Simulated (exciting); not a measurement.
**CaTiO3 (perovskite at 1598 K): the O K edge from the Bethe–Salpeter equation**

Aim: the O K absorption edge of CaTiO3 (perovskite at 1598 K) with the electron–hole interaction treated explicitly, and what each term of the kernel does.

Method: X-ray absorption, core-level Bethe-Salpeter equation, exchange and statically screened direct term, Tamm-Dancoff, all-electron LAPW+lo LDA, in exciting sodium.

## Step 1: The starting structure

The structure is tetragonal, space group I4/mcm (No. 140). Conventional cell: a = 5.498 Å, b = 5.498 Å, c = 7.783 Å, α = 90.00°, β = 90.00°, γ = 90.00°. Nearest to Ti lie 6 O at 1.95 Å. Nearest to Ca lie 12 O at 2.63 to 2.87 Å. Nearest to O lie 2 Ti at 1.95 Å and 4 Ca at 2.63 to 2.87 Å. Nearest to O lie 2 Ti at 1.95 Å and 4 Ca at 2.75 Å. Farther neighbours and most contacts between anions are not listed.

As a file:

```xyz
10
Lattice="-2.7492 2.7492 3.8914 2.7492 -2.7492 3.8914 2.7492 2.7492 -3.8914" Properties=species:S:1:pos:R:3 pbc="T T T"
Ti    0.0000    0.0000    3.8914
Ti    0.0000    0.0000    0.0000
Ca    2.7492    0.0000    1.9457
Ca    0.0000    2.7492    1.9457
O     1.2558    1.4934    3.8914
O     1.4934   -1.2558    3.8914
O     1.4934    1.2558    0.0000
O     1.2558    4.0050    0.0000
O     0.0000    0.0000    5.8371
O     0.0000    0.0000    1.9457
```

Differences between curves are given as r.m.s. difference over r.m.s. height.

## Step 2: Ground state

The species files are the program's own, with muffin-tin radii set in the input.

Input file input.xml:

```
<input>
  <title>CaTiO3</title>
  <structure speciespath="." autormt="false" epslat="1.0e-5">
    <crystal>
      <basevect>-5.1952350609 5.1952350609 7.3536802400</basevect>
      <basevect>5.1952350609 -5.1952350609 7.3536802400</basevect>
      <basevect>5.1952350609 5.1952350609 -7.3536802400</basevect>
    </crystal>
    <species speciesfile="Ti.xml" rmt="2.068">
      <atom coord="0.5000000000 0.5000000000 0.0000000000"/>
      <atom coord="0.0000000000 0.0000000000 0.0000000000"/>
    </species>
    <species speciesfile="Ca.xml" rmt="2.274">
      <atom coord="0.2500000000 0.7500000000 0.5000000000"/>
      <atom coord="0.7500000000 0.2500000000 0.5000000000"/>
    </species>
    <species speciesfile="O.xml" rmt="1.499">
      <atom coord="0.7716000000 0.7284000000 0.5000000000"/>
      <atom coord="0.2716000000 0.7716000000 0.0432000000"/>
      <atom coord="0.2284000000 0.2716000000 0.5000000000"/>
      <atom coord="0.7284000000 0.2284000000 0.9568000000"/>
      <atom coord="0.7500000000 0.7500000000 0.0000000000"/>
      <atom coord="0.2500000000 0.2500000000 0.0000000000"/>
    </species>
  </structure>
  <groundstate do="fromscratch" xctype="LDA_PW" ngridk="3 3 4" rgkmax="6.5" gmaxvr="14" nempty="8" swidth="0.001" maxscl="100" epsengy="1e-5"/>
</input>
```

The run is started by

```bash
OMP_NUM_THREADS=1 mpirun -n 2 exciting
```

Output:

```text
EXCITING SODIUM started
********************************************************************************
* Ground-state run starting from atomic densities                              *
********************************************************************************
+ Starting initialization                                                      +
 Lattice vectors (cartesian) :
     -5.1952350609      5.1952350609      7.3536802400
      5.1952350609     -5.1952350609      7.3536802400
      5.1952350609      5.1952350609     -7.3536802400
 Reciprocal lattice vectors (cartesian) :
      0.0000000000      0.6047065468      0.4272136605
      0.6047065468      0.0000000000      0.4272136605
      0.6047065468      0.6047065468     -0.0000000000
 Unit cell volume                           :     793.9170653274
 Brillouin zone volume                      :       0.3124384451
 Species :    1 (Ti)
     parameters loaded from                 :    Ti.xml
     name                                   :    titanium
     nuclear charge                         :     -22.00000000
     electronic charge                      :      22.00000000
     atomic mass                            :   87256.20311000
     muffin-tin radius                      :       2.06800000
     # of radial points in muffin-tin       :     350
     atomic positions (lattice) :
       1 :   0.00000000  0.00000000  0.00000000
       2 :   0.50000000  0.50000000  0.00000000
 Species :    2 (Ca)
     parameters loaded from                 :    Ca.xml
     name                                   :    calcium
     nuclear charge                         :     -20.00000000
     electronic charge                      :      20.00000000
     atomic mass                            :   73057.72470000
     muffin-tin radius                      :       2.27400000
     # of radial points in muffin-tin       :     350
     atomic positions (lattice) :
       1 :   0.75000000  0.25000000  0.50000000
       2 :   0.25000000  0.75000000  0.50000000
 Species :    3 (O)
     parameters loaded from                 :    O.xml
     name                                   :    oxygen
     nuclear charge                         :      -8.00000000
     electronic charge                      :       8.00000000
     atomic mass                            :   29165.12203000
     muffin-tin radius                      :       1.49900000
     # of radial points in muffin-tin       :     250
     atomic positions (lattice) :
       1 :   0.27160000  0.22840000  0.50000000
       2 :   0.77160000  0.27160000  0.04320000
       3 :   0.72840000  0.77160000  0.50000000
       4 :   0.22840000  0.72840000  0.95680000
       5 :   0.25000000  0.25000000  0.00000000
       6 :   0.75000000  0.75000000  0.00000000
 Total number of atoms per unit cell        :      10
 Spin treatment                             :    spin-unpolarised
 Number of Bravais lattice symmetries       :      16
 Number of crystal symmetries               :      16
 k-point grid                               :       3    3    4
 Total number of k-points                   :      14
 k-point set is reduced with crystal symmetries
 R^MT_min * |G+k|_max (rgkmax)              :       6.50000000
 Species with R^MT_min                      :       3 (O)
 Maximum |G+k| for APW functions            :       4.33622415
 Maximum |G| for potential and density      :      14.00000000
 G-vector grid sizes                        :      48    48    48
 Total number of G-vectors                  :   36685
 Maximum angular momentum used for
     APW functions                          :       8
     computing H and O matrix elements      :       8
     potential and density                  :       8
     inner part of muffin-tin               :       2
 Total nuclear charge                       :    -132.00000000
 Total electronic charge                    :     132.00000000
 Total core charge                          :      52.00000000
 Total valence charge                       :      80.00000000
 Number of empty states                     :       8
 Total number of valence states             :      49
 Maximum Hamiltonian size                   :    1179
 Maximum number of plane-waves              :    1113
 Total number of local-orbitals             :      66
 Exchange-correlation type                  :       3
     Perdew-Wang, Phys. Rev. B 45, 13244 (1992)
 Smearing scheme                            :    Gaussian
 Smearing width                             :       0.00100000
 Using multisecant Broyden potential mixing
+ Ending initialization                                                        +
********************************************************************************
* Groundstate module started                                                   *
********************************************************************************
 Output level for this task is set to normal
+ Self-consistent loop started                                                 +
 Density and potential initialised from atomic data
+ SCF iteration number :    1                                                  +
 Total energy                               :     -3508.52675213
 _______________________________________________________________
 Fermi energy                               :         0.19021036
 Kinetic energy                             :      3538.86770789
 Coulomb energy                             :     -6848.02782134
 Exchange energy                            :      -189.10174442
 Correlation energy                         :       -10.26489425
 DOS at Fermi energy (states/Ha/cell)       :         0.00000000
 Electron charges :
     core                                   :        52.00000000
     core leakage                           :         0.00000263
     valence                                :        80.00000000
     interstitial                           :        14.21035947
     charge in muffin-tin spheres :
                  atom     1    Ti          :        18.88967129
                  atom     2    Ti          :        18.88967129
                  atom     3    Ca          :        17.79254389
                  atom     4    Ca          :        17.79254389
                  atom     5     O          :         7.40437151
                  atom     6     O          :         7.40437151
                  atom     7     O          :         7.40437151
                  atom     8     O          :         7.40437151
                  atom     9     O          :         7.40386207
                  atom    10     O          :         7.40386207
     total charge in muffin-tins            :       117.78964053
     total charge                           :       132.00000000
 Estimated fundamental gap                  :         0.20965019
        valence-band maximum at    1      0.0000  0.0000  0.0000
     conduction-band minimum at    1      0.0000  0.0000  0.0000
[... further iterations ...]
| Convergence targets achieved. Performing final SCF iteration                 +
 Total energy                               :     -3511.16921880
 _______________________________________________________________
 Fermi energy                               :         0.22557525
 Kinetic energy                             :      3533.19191678
 Coulomb energy                             :     -6846.14207942
 Exchange energy                            :      -188.00414212
 Correlation energy                         :       -10.21491404
 DOS at Fermi energy (states/Ha/cell)       :         0.00000000
 Electron charges :
     core                                   :        52.00000000
     core leakage                           :         0.00000268
     valence                                :        80.00000000
     interstitial                           :        15.80480714
     charge in muffin-tin spheres :
                  atom     1    Ti          :        19.65950398
                  atom     2    Ti          :        19.65950398
                  atom     3    Ca          :        17.94176646
                  atom     4    Ca          :        17.94176646
                  atom     5     O          :         6.83176885
                  atom     6     O          :         6.83176885
                  atom     7     O          :         6.83176885
                  atom     8     O          :         6.83176885
                  atom     9     O          :         6.83278829
                  atom    10     O          :         6.83278829
     total charge in muffin-tins            :       116.19519286
     total charge                           :       132.00000000
 Estimated fundamental gap                  :         0.06814739
        valence-band maximum at    1      0.0000  0.0000  0.0000
     conduction-band minimum at    1      0.0000  0.0000  0.0000
+ Self-consistent loop stopped                                                 +
 STATE.OUT is written
********************************************************************************
* Groundstate module stopped                                                   *
********************************************************************************
 Total time spent (seconds)                 :       803.01
- CAUTION! Warnings have been written in file WARNING.OUT !                    -
| EXCITING SODIUM stopped                                                      =
```

Run time: 13 min. Hardware: 2 MPI ranks of Intel Xeon at 2.50GHz (Skylake/Cascade Lake), shared host.

The warnings file holds hints only, no warning.

The mesh shows a gap of 1.85 eV. Core levels (Dirac, from the valence top):

| atom | level | energy (eV) |
| --- | --- | --- |
| Ti | 1s1/2 | -4848.7 |
| Ti | 2s1/2 | -529.5 |
| Ti | 2p1/2 | -441.8 |
| Ti | 2p3/2 | -436.0 |
| Ca | 1s1/2 | -3929.5 |
| Ca | 2s1/2 | -404.9 |
| Ca | 2p1/2 | -328.8 |
| Ca | 2p3/2 | -325.1 |
| O | 1s1/2 | -500.3 |

## Step 3: A richer basis for the empty states

Each species file gets more local orbitals, built from u and its energy derivative at 0.15 Ha and u at 0.9 Ha.

input.xml is that of step 2.

Input file SPECIES.xml, added lines:

```
<lo l="L">  <!-- L = 0, 1, 2 -->
  <wf matchingOrder="0" trialEnergy="0.1500" searchE="false"/>
  <wf matchingOrder="1" trialEnergy="0.1500" searchE="false"/>
  <wf matchingOrder="0" trialEnergy="0.9000" searchE="false"/>
</lo>
```

The run is started by

```bash
OMP_NUM_THREADS=1 mpirun -n 2 exciting
```

Output:

```text
EXCITING SODIUM started
********************************************************************************
* Ground-state run starting from atomic densities                              *
********************************************************************************
+ Starting initialization                                                      +
[... lattice and species ...]
 Spin treatment                             :    spin-unpolarised
 Number of Bravais lattice symmetries       :      16
[...]
+ Self-consistent loop stopped                                                 +
 STATE.OUT is written
********************************************************************************
* Groundstate module stopped                                                   *
********************************************************************************
 Total time spent (seconds)                 :       680.82
- CAUTION! Warnings have been written in file WARNING.OUT !                    -
| EXCITING SODIUM stopped                                                      =
[key lines of the parts left out:]
Total energy                               :     -3511.17244873
Fermi energy                               :         0.22598782
```

Wall time 11 min (2 MPI ranks).

Against the first ground state the total energy moves by -9 meV an atom and the gap by 0.00 eV.

(Part 1 of 3 ends here.)

[Banner, clock and machine lines of the logs are left out without a mark of their own.]

[Logs are printed without paths, hosts, clocks, repeated set-up lines and the standing remarks that a program may print on its own settings, such as how far it seeks lower states.]

[Hosts, paths, dates, database ids (printed as entryN), source tags and the programs' standing remarks are cut or masked in the printed files.]
